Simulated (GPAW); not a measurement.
# Quasiparticle gap of LiBr (P6_3mc) in GPAW

How does a plane-wave GW calculation on LiBr (P6_3mc) run from the first input to the gap?

Program: GPAW 26.7.0. Level of theory: LDA and many-body steps on it, plane waves. Results are calculated unless marked as measured.

### Step 1. Starting point

It takes space group P6_3mc (No. 186, hexagonal). Conventional cell: a = 4.140 Å, b = 4.140 Å, c = 6.693 Å, α = 90.00°, β = 90.00°, γ = 120.00°. Nearest to Li lie 4 Br at 2.52 to 2.54 Å. Br has 4 Li at 2.52 to 2.54 Å nearest. Farther neighbours and most contacts between anions are not listed.

As a file:

```
Li Br
1.0
     4.13987    0.00000    0.00000
    -2.06994    3.58523    0.00000
     0.00000    0.00000    6.69329
Li Br
2 2
Direct
  0.66667 0.33333 0.87688
  0.33333 0.66667 0.37688
  0.66667 0.33333 0.49812
  0.33333 0.66667 0.99812
```

The cell and positions are those that the Materials Project relaxed with its own functionals (PBE, PBE+U or r2SCAN), kept fixed. This is not the form that LiBr usually takes at ambient conditions.

### Step 2. Ground state

This step: GPAW 26.7.0; DFT, LDA, plane waves, PAW.

The ground-state density comes first.

Input file run.py:

```python
import json
import numpy as np
from gpaw.mpi import world
from ase import Atoms
from gpaw import GPAW, PW, FermiDirac

atoms = Atoms(['Li', 'Li', 'Br', 'Br'],
    cell=[[4.1398709784, 0.0000000000, 0.0000000000],
      [-2.0699354892, 3.5852334357, 0.0000000000],
      [0.0000000000, 0.0000000000, 6.6932914900]],
    scaled_positions=[[0.6666666667, 0.3333333333, 0.8768752400],
      [0.3333333333, 0.6666666667, 0.3768752400],
      [0.6666666667, 0.3333333333, 0.4981227600],
      [0.3333333333, 0.6666666667, 0.9981227600]],
    pbc=(True, True, True))
calc = GPAW(mode=PW(600),
    xc='LDA',
    kpts={'size': (6, 6, 4), 'gamma': True},
    occupations=FermiDirac(0.001),
    nbands=-8,
    convergence={'density': 1e-6, 'bands': -3},
    maxiter=100,
    txt='gs.txt')
atoms.calc = calc
res = {'energy': atoms.get_potential_energy()}
kpts = calc.get_ibz_k_points()
res['kpts'] = kpts
res['eigenvalues'] = [calc.get_eigenvalues(kpt=k) for k in range(len(kpts))]
res['n_electrons'] = calc.get_number_of_electrons()
calc.write('gs.gpw')

if world.rank == 0:
    with open('result.json', 'w') as f:
        json.dump(res, f, default=lambda x: x.tolist())
```

The run is started by

```bash
> mpirun -n 4 gpaw python run.py
```

Numbers of over 12 decimals in the logs are rounded to 6 here.

Log:

```text
__  _  _
 | _ |_)|_||  |
 |__||  | ||/\| - 26.7.0

Input parameters:
  mode=PW(ecut=600.0),
  convergence={'density': 1e-06, 'bands': -3},
  kpts=MonkhorstPack(size=(6, 6, 4), gamma=True),
  maxiter=100,
  nbands=-8,
  occupations=Occupations(name='fermi-dirac', width=0.001, fixmagmom=False),
  xc=XC(name='LDA')
  [... matrices ...]
Diagonalizing LCAO Hamiltonian
Converting LCAO to pw mode

        Br
            Li

            Br
        Li

Atoms  # Å, Bohr magnetons
|   | symbol |         x |        y |        z |    initial magnetic moments |
| 0 |     Li |  2.069935 | 1.195078 | 5.869182 | ( 0.0000,  0.0000,  0.0000) |
| 1 |     Li | -0.000000 | 2.390156 | 2.522536 | ( 0.0000,  0.0000,  0.0000) |
| 2 |     Br |  2.069935 | 1.195078 | 3.334081 | ( 0.0000,  0.0000,  0.0000) |
| 3 |     Br | -0.000000 | 2.390156 | 6.680727 | ( 0.0000,  0.0000,  0.0000) |

Unit cell  # Å
| periodic |         x |        y |        z |  lengths |     angles |
|      yes |  4.139871 | 0.000000 | 0.000000 | 4.139871 |  90.000000 |
|      yes | -2.069935 | 3.585233 | 0.000000 | 4.139871 |  90.000000 |
|      yes |  0.000000 | 0.000000 | 6.693291 | 6.693291 | 120.000000 |

Number of symmetries: 6
Symmetry operations  # r_c * U_cc + t_c -> r_c
|   | kind |            matrix            |
| 0 |  σ   |  1, 1, 0,  0,-1, 0,  0, 0, 1 |
| 1 |  E   |  1, 0, 0,  0, 1, 0,  0, 0, 1 |
| 2 |  C3  |  0, 1, 0, -1,-1, 0,  0, 0, 1 |
| 3 |  σ   |  0,-1, 0, -1, 0, 0,  0, 0, 1 |
| 4 |  σ   | -1, 0, 0,  1, 1, 0,  0, 0, 1 |
| 5 |  C3  | -1,-1, 0,  1, 0, 0,  0, 0, 1 |

BZ-sampling:
  Number of BZ points: 144
  Number of IBZ points: 24

  Monkhorst-Pack size: [6, 6, 4]
  Monkhorst-Pack shift: [0.083333, 0.083333, 0.125]

K-points  # in reciprocal-cell coordinates
|     |                                coordinates |     weight |
|   0 | (  0.00000000,   0.00000000,   0.00000000) | 0.00694444 |
|   1 | (  0.00000000,   0.00000000,   0.25000000) | 0.01388889 |
|   2 | (  0.00000000,   0.00000000,   0.50000000) | 0.00694444 |
|   3 | (  0.16666667,   0.00000000,  -0.25000000) | 0.04166667 |
|   4 | (  0.16666667,   0.00000000,   0.00000000) | 0.04166667 |
|   5 | (  0.16666667,   0.00000000,   0.25000000) | 0.04166667 |
|   6 | (  0.16666667,   0.00000000,   0.50000000) | 0.04166667 |
|   7 | (  0.33333333,  -0.16666667,   0.00000000) | 0.04166667 |
|   8 | (  0.33333333,  -0.16666667,   0.25000000) | 0.08333333 |
|   9 | (  0.33333333,  -0.16666667,   0.50000000) | 0.04166667 |
| ... |                                            |            |
|  23 | (  0.50000000,   0.50000000,   0.50000000) | 0.02083333 |

Plane wave coefficients: 3348
Cutoff: 600.0 eV

Spin-components: 1 (collinear spins)
Bands:           16
Projectors:      16
Spin-degeneracy: 2
Datatype:        complex128

  Storage: CPU
  Wave functions: 20_551_680 bytes (5_137_920 per core)
  Projectors: 26_974_080 bytes (6_743_520 per core)
  [... matrices ...]
Parallelization:
  kpt:    4
  domain: 1
  band:   1

Density:
  Valence electrons: 16.0
  Components: 1
  Grid points: [24 24 40]
  Charge: 0.0  # |e|

Potential:
  Grid points: [24 24 40]

species:
  Li:
    name:    Lithium
    Z:       3.0
    valence: 1
    core:    2
    charge:  0.0  # [|e|]
    compensation charges:
      type: gauss
      rc: 0.33  # [Å]
      lmax: 2
    cutoffs:
      filter: 1.91  # [Å]
      core: 2.55  # [Å]
    projectors
    | kind |    occ | energy [eV] | rcut [Å] |
    |   2s |  1.000 |      -2.874 |    1.058 |
    |   2p |  0.000 |      -1.126 |    1.058 |
    |    s |        |      24.338 |    1.058 |

    Using partial waves for Li as LCAO basis

  Br:
    name:    Bromine
    Z:       35.0
    valence: 7
    core:    28
    charge:  0.0  # [|e|]
    compensation charges:
      type: gauss
      rc: 0.35  # [Å]
      lmax: 2
    cutoffs:
      filter: 1.98  # [Å]
      core: 2.38  # [Å]
    projectors
    | kind |    occ | energy [eV] | rcut [Å] |
    |   4s |  2.000 |     -20.306 |    1.111 |
    |   4p |  5.000 |      -8.003 |    1.111 |
    |    s |        |       6.906 |    1.111 |
    |    p |        |      19.208 |    1.111 |
    |    d |        |       0.000 |    1.111 |

    Using partial waves for Br as LCAO basis

Reference energy: -142024.306368  # eV

eigensolver:
  PPCG
  Converge bands: -3
  niter=2

density mixing:
  MSR1-Mixer
  Pratt-step length: 0.05
  Maximum mixing coefficient: 0.75
  Old densities: 10
  SVD Regularization: 0.005
  Good broyden scale: 1.0
  Trust region scale: 1.0
  Backstep threshold: 4.0
  History deletion threshold: 6.0
  Fourier metric: weight=20.0, sigma=0.015

occupation numbers:
  Fermi-Dirac:
    width: 0.0010  # eV

poisson solver:
  ecut: 4800.0  # eV

xc functional:
  name: None

Initialization done in: 1.986 s

convergence criteria:
- Maximum integral of absolute [dens]ity change: 1e-06 electrons / valence electron
- Maximum [total energy] change in last 3 cyles: 0.0005 eV / valence electron
- Maximum integral of absolute [eigenst]ate change: 4e-08 eV^2 / valence electron
maximum number of iterations: 100

SCF iterations
|iter     |     time |      energy | eigst |  dens |
|iter:   1|  |  -14.559699 | +0.57 |       |
|iter:   2|  |  -14.553180 | -1.00 | -1.20 |
|iter:   3|  |  -14.509377 | -1.76 | -1.22 |
|iter:   4|  |  -14.509396 | -2.63 | -1.81 |
|iter:   5|  |  -14.509442c| -3.73 | -2.44 |
|iter:   6|  |  -14.509445c| -5.01 | -2.91 |
|iter:   7|  |  -14.509445c| -5.61 | -4.16 |
|iter:   8|  |  -14.509445c| -6.91 | -4.60 |
|iter:   9|  |  -14.509445c| -7.75c| -5.80 |
|iter:  10|  |  -14.509445c| -8.42c| -6.40c|

Converged in 10 steps
SCF loop duration: 3.084 s (0.308 s/step)
Energy contributions relative to reference atoms: (reference = -142024.306368)
  [... matrices ...]
Energy contributions:
  Kinetic:          18.051438
  Coulomb:         -18.837470
  Zero:             -0.025946
  External:          0.000000
  Xc:              -13.697467
  Entropy:          -0.000000
  Spinorbit:         0.000000
  ----------------------------
  Free energy:     -14.509445
  Extrapolated:    -14.509445

dipole moment: (0.000000, 0.000000, 27.494764)  # |e|*Ang

Fermi level: 1.140
Eigenvalues  # (at kpt = [0.000, 0.000, 0.000])
| band index |      eig [eV] | occ [0-2] |
|          0 |       -13.935 |     2.000 |
|          1 |       -13.667 |     2.000 |
|          2 |        -3.209 |     2.000 |
|          3 |        -1.376 |     2.000 |
|          4 |        -1.376 |     2.000 |
|          5 |        -1.019 |     2.000 |
|          6 |        -1.019 |     2.000 |
|          7 |        -0.978 |     2.000 |
|          8 |         3.654 |     0.000 |
|          9 |         5.687 |     0.000 |
|         10 |         7.466 |     0.000 |
|         11 |         7.466 |     0.000 |
|         12 |         7.841 |     0.000 |
|         13 |         8.424 |     0.000 |
|         14 |         8.424 |     0.000 |
|         15 |         8.933 |     0.000 |

Gap: 4.632 eV
Transition (v -> c):
  (s=0, k=0, n=7, [0.00, 0.00, 0.00]) -> (s=0, k=0, n=8, [0.00, 0.00, 0.00])
No difference between direct/indirect transitions
# Writing to gs.gpw (mode='')
  [... matrices ...]
```

It took 6.7 s on 4 MPI ranks of Intel Xeon Platinum 8488C (Sapphire Rapids), shared host; peak memory 0.73 GiB; 26 s of CPU time.

This step gave:

```
total energy               : -14.51 eV
gap                        : 4.632 eV
k of the valence top       : 0, 0, 0
k of the conduction bottom : 0, 0, 0
least direct gap           : 4.632 eV
```

The gap is direct, at Γ.

### Step 3. Empty states on the mesh, 3×3×2 mesh, 128 bands

The sums over transitions need many empty states on a uniform mesh; this step solves for them.

Input file run.py:

```python
import json
import numpy as np
from gpaw.mpi import world
from gpaw import GPAW

calc = GPAW('gs.gpw').fixed_density(kpts={'size': (3, 3, 2), 'gamma': True},
    nbands=149,
    convergence={'bands': 128},
    txt='nscf.txt')
calc.write('full.gpw', mode='all')
res = {}
kpts = calc.get_ibz_k_points()
res['kpts'] = kpts
res['eigenvalues'] = [calc.get_eigenvalues(kpt=k) for k in range(len(kpts))]
res['n_electrons'] = calc.get_number_of_electrons()

if world.rank == 0:
    with open('result.json', 'w') as f:
        json.dump(res, f, default=lambda x: x.tolist())
```

The run is started by

```bash
> mpirun -n 4 gpaw python run.py
```

Log:

```text
Diagonalizing LCAO Hamiltonian
Converting LCAO to pw mode
convergence criteria:
- Maximum integral of absolute [eigenst]ate change: 4e-08 eV^2 / valence electron
maximum number of iterations: 100

SCF iterations
|iter     |     time |      energy | eigst |  dens |
|iter:   1|  |             | +4.48 |       |
|iter:   2|  |             | +3.23 |       |
|iter:   3|  |             | +2.07 |       |
[...]
|iter:  13|  |             | -6.61 |       |
|iter:  14|  |             | -7.17 |       |
|iter:  15|  |             | -7.47c|       |
SCF steps: 15
  __  _  _
 | _ |_)|_||  |
 |__||  | ||/\| - 26.7.0

Input parameters:
  mode=PW(ecut=600.0),
  convergence={'bands': 128},
  gpts=array([24, 24, 40]),
  kpts=MonkhorstPack(size=(3, 3, 2), gamma=True),
  maxiter=100,
  nbands=149,
  occupations=Occupations(name='fermi-dirac', width=0.001, fixmagmom=False),
  parallel={},
  xc=XC(name='LDA')
# Writing to full.gpw (mode='all')
  [... matrices ...]

timing:  # [seconds]
  Total: 0.066  # ━━━━━━━━━━━━━━━━━━━━━━━━━━━━━━━━━━━━━━━━━━━━━━━━━━━━━━━━━━━
```

It took 18 s on 4 MPI ranks; peak memory 0.79 GiB.

Numbers from this step:

| Quantity | Value |
| --- | --- |
| gap | 4.632 eV |
| k of the valence top | 0, 0, 0 |
| k of the conduction bottom | 0, 0, 0 |
| least direct gap | 4.632 eV |
| k points computed | 6 |
| lowest point of the top converged band, above the valence top | 62.6546 eV |

On this mesh the gap is 4.632 eV.

### Step 4. Screening and self-energy, 3×3×2 mesh, 118 bands, screening to 65 eV

G0W0 replaces the xc potential by the self-energy, built once from these orbitals. Only a window of levels is corrected, while the sums run over the empty bands that the input names.

This step: G0W0 on LDA, plane waves, PAW.

Input file run.py:

```python
import json
import numpy as np
from gpaw.mpi import world
from gpaw.response.g0w0 import G0W0

gw = G0W0('full.gpw',
    filename='gw',
    kpts=[0],
    bands=(6, 10),
    ecut=65,
    nbands=118,
    integrate_gamma='WS',
    ppa=True)
gw.calculate()
res = {mode: {k: v for k, v in r.items() if k != 'sigma_eskwn'}
       for mode, r in gw.all_results.items()}

if world.rank == 0:
    with open('result.json', 'w') as f:
        json.dump(res, f, default=lambda x: x.tolist())
```

The run is started by

```bash
> mpirun -n 4 gpaw python run.py
```

Log:

```text
Using integrator: PointIntegrator
FrequencyGridDescriptor(from 0.000+0.000j to 0.000+27.211j eV, 2 points)
Nonperiodic BCs:  [False False False]
Using integrator: PointIntegrator
FrequencyGridDescriptor(from 0.000+0.000j to 0.000+27.211j eV, 2 points)
Nonperiodic BCs:  [False False False]
  ___  _ _ _
 |   || | | |
 | | || | | |
 |__ ||_____|
 |___|

BZ k-points: Symmetries present (total): 6

  [... matrices ...]
18 k-points: 3 x 3 x 2 Monkhorst-Pack grid + [0.000000,0.000000,1/4]
6 k-points in the irreducible part of the Brillouin zone
       k-points in crystal coordinates                weights
   0:     0.00000000    0.00000000    0.00000000          1/18
   1:     0.00000000    0.00000000    0.50000000          1/18
   2:     0.33333333    0.00000000    0.00000000          6/18
   3:     0.33333333    0.00000000    0.50000000          6/18
   4:     0.33333333    0.33333333    0.00000000          2/18
   5:     0.33333333    0.33333333    0.50000000          2/18

Distributing spins, k-points and bands (1 x 1 x 4) over 4 processes
Number of blocks: 1

Quasi particle states:
k-points (IBZ indices): [0]
Band range: (6, 10)
  [... matrices ...]
Computational parameters:
Plane wave cut-off: 65 eV
Number of bands: 118
Coulomb cutoff: None
Broadening: 0.1 eV

fxc modes: GW
Kernel: RPA
Using Godby-Needs plasmon-pole approximation:
  Fitting energy: i*E0, E0 = 1.000 Hartree
Summing all q:

Calculating screened Coulomb potential
No Coulomb truncation
FrequencyGridDescriptor(from 0.000+0.000j to 0.000+27.211j eV, 2 points)
Removing empty qpoint cache files...

Calculating chi0 body with:
    Ground state adapter containing:
    Number of spins: 1
    Number of kpoints: 18
    Number of irreducible kpoints: 6
    Number of completely occupied states: 8
    Number of partially occupied states: 8
    Occupied states memory: 2.8125 M / cpu

    Linear response parametrization:
    q_c: [0.0, 0.0, 0.0]
    Number of frequency points: 2
    Planewave cutoff: 65.0
    Number of bands: 118
    Number of planewaves: 111
    Broadening (eta): 1e-06
    comm.size: 4
    kncomm.size: 4
    blockcomm.size: 1

    Memory estimate of potentially large arrays:
        chi0_wGG: 0.376007 M / cpu
Integrating chi0 body.

Symmetries of q_c:
    Direct symmetries (Uq -> q): 6
    Indirect symmetries (TUq -> q): 6
In total 12 allowed symmetries.

  [... matrices ...]
6 groups of equivalent kpoints. 66.666667% reduction.

Integral kind: response function
Integrating chi0 head and wings.

Symmetries of q_c:
    Direct symmetries (Uq -> q): 6
    Indirect symmetries (TUq -> q): 6
In total 12 allowed symmetries.

  [... matrices ...]
6 groups of equivalent kpoints. 66.666667% reduction.

Integral kind: response function wings

Calculating chi0 body with:
    Ground state adapter containing:
    Number of spins: 1
    Number of kpoints: 18
    Number of irreducible kpoints: 6
    Number of completely occupied states: 8
    Number of partially occupied states: 8
    Occupied states memory: 2.8125 M / cpu

[... the further q-points ...]

Results:
f:      Occupation numbers
eps:     KS-eigenvalues [eV]
vxc:     KS vxc [eV]
exx:     Exact exchange [eV]
sigma:   Self-energies [eV]
dsigma:  Self-energy derivatives
Z:       Renormalization factors
qp:      QP-energies [eV]

k-point 0 (0): (0.000, 0.000, 0.000)                GW
band       f     eps     vxc     exx   sigma  dsigma       Z      qp
                                                                   GW
   6   1.000  -1.019 -16.290 -19.859   2.028  -0.217   0.822  -2.286
   7   1.000  -0.978 -16.320 -19.825   1.996  -0.217   0.822  -2.217
   8   0.000   3.654  -9.031  -4.773  -2.939  -0.169   0.856   4.783
   9   0.000   5.687  -9.070  -4.486  -3.078  -0.175   0.851   6.968
```

It took 12 s on 4 MPI ranks; peak memory 1 GiB; 48 s of CPU time.

Numbers from this step:

```yaml
g0w0_gap_on_the_points_computed: 7.000 eV
least_direct_g0w0_gap_on_the_computed_points: 7.000 eV
z_at_the_valence_top: 0.8219
z_at_the_conduction_bottom: 0.8558
starting_gap_on_the_mesh: 4.632 eV
k_of_the_valence_top: 0, 0, 0
k_of_the_conduction_bottom: 0, 0, 0
```

The gap on the mesh goes from 4.63 eV to 7.00 eV, a correction of +2.37 eV.

Limits: finite bands, cutoff and mesh; no spin-orbit coupling; coarse k mesh. v1 is the top filled band, c1 the lowest empty one. The levels before and after the correction (eV, zero at the valence-band top of each column):

|  | conduction bottom | valence top |
| --- | --- | --- |
| Kohn-Sham | 4.63 | 0.00 |
| G0W0 | 7.00 | 0.00 |

|  | level | energy (eV) |
| --- | --- | --- |
| Kohn-Sham | Γ v2 | -0.042 |
| Kohn-Sham | Γ v1 | 0.000 |
| Kohn-Sham | Γ c1 | 4.632 |
| Kohn-Sham | Γ c2 | 6.664 |
| G0W0 | Γ v2 | -0.068 |
| G0W0 | Γ v1 | 0.000 |
| G0W0 | Γ c1 | 7.000 |
| G0W0 | Γ c2 | 9.185 |

### Step 5. Where the time went

Times are wall times on 4 MPI ranks of Intel Xeon Platinum 8488C (Sapphire Rapids), shared host, good to a factor of about two.

| step | time | share | memory (GiB) |
| --- | --- | --- | --- |
| ground state | 6.7 s | 18 % | 0.73 |
| empty states on the mesh | 18 s | 49 % | 0.79 |
| screening and self-energy | 12 s | 33 % | 1.0 |

### Step 6. Results

* LDA gap: 4.63 eV, direct
* G0W0 gap on the mesh: 7.00 eV
* GW settings: 3×3×2 mesh, 118 bands, screening to 65 eV, Godby-Needs plasmon pole
* known limits: not at the basis limit; no spin-orbit coupling; coarse k mesh

What this shows: G0W0 moves the gap on the mesh from 4.63 eV to 7.00 eV (+2.37 eV), with Z of 0.82 and 0.86 at the edges. Only 1 of the mesh's irreducible points was corrected, so a valley elsewhere could overtake. Bands and cutoff are finite, so the gap is not at the basis limit. The miss can reach some tenths of an eV and take either sign; the mesh is an error of its own. These stock PAW sets were not made for GW; the filled d or f shell of Br lies in the frozen core, which bears on start and correction. In the G0W0 run levels were corrected at 1 k point alone, so a gap called «on the mesh» is the least over those, and an edge elsewhere would be missed. The 3×3×2 mesh is coarse for this cell, which bears on the long-range parts of exchange and screening. The many-body steps are scalar-relativistic: spin-orbit coupling is not in them.

[Paths, hosts, dates, memory and timing lines, banners, echoed tables and standing remarks are left out of the program output.]

[Logs are printed without paths, hosts, clocks, repeated set-up lines and the standing remarks that a program may print on its own settings, such as how far it seeks lower states.]

[Runs of the session that timed out or met a known fault of the program may be left out.]

[Hosts, paths, dates, database ids (printed as entryN), source tags and the programs' standing remarks are cut or masked in the printed files.]
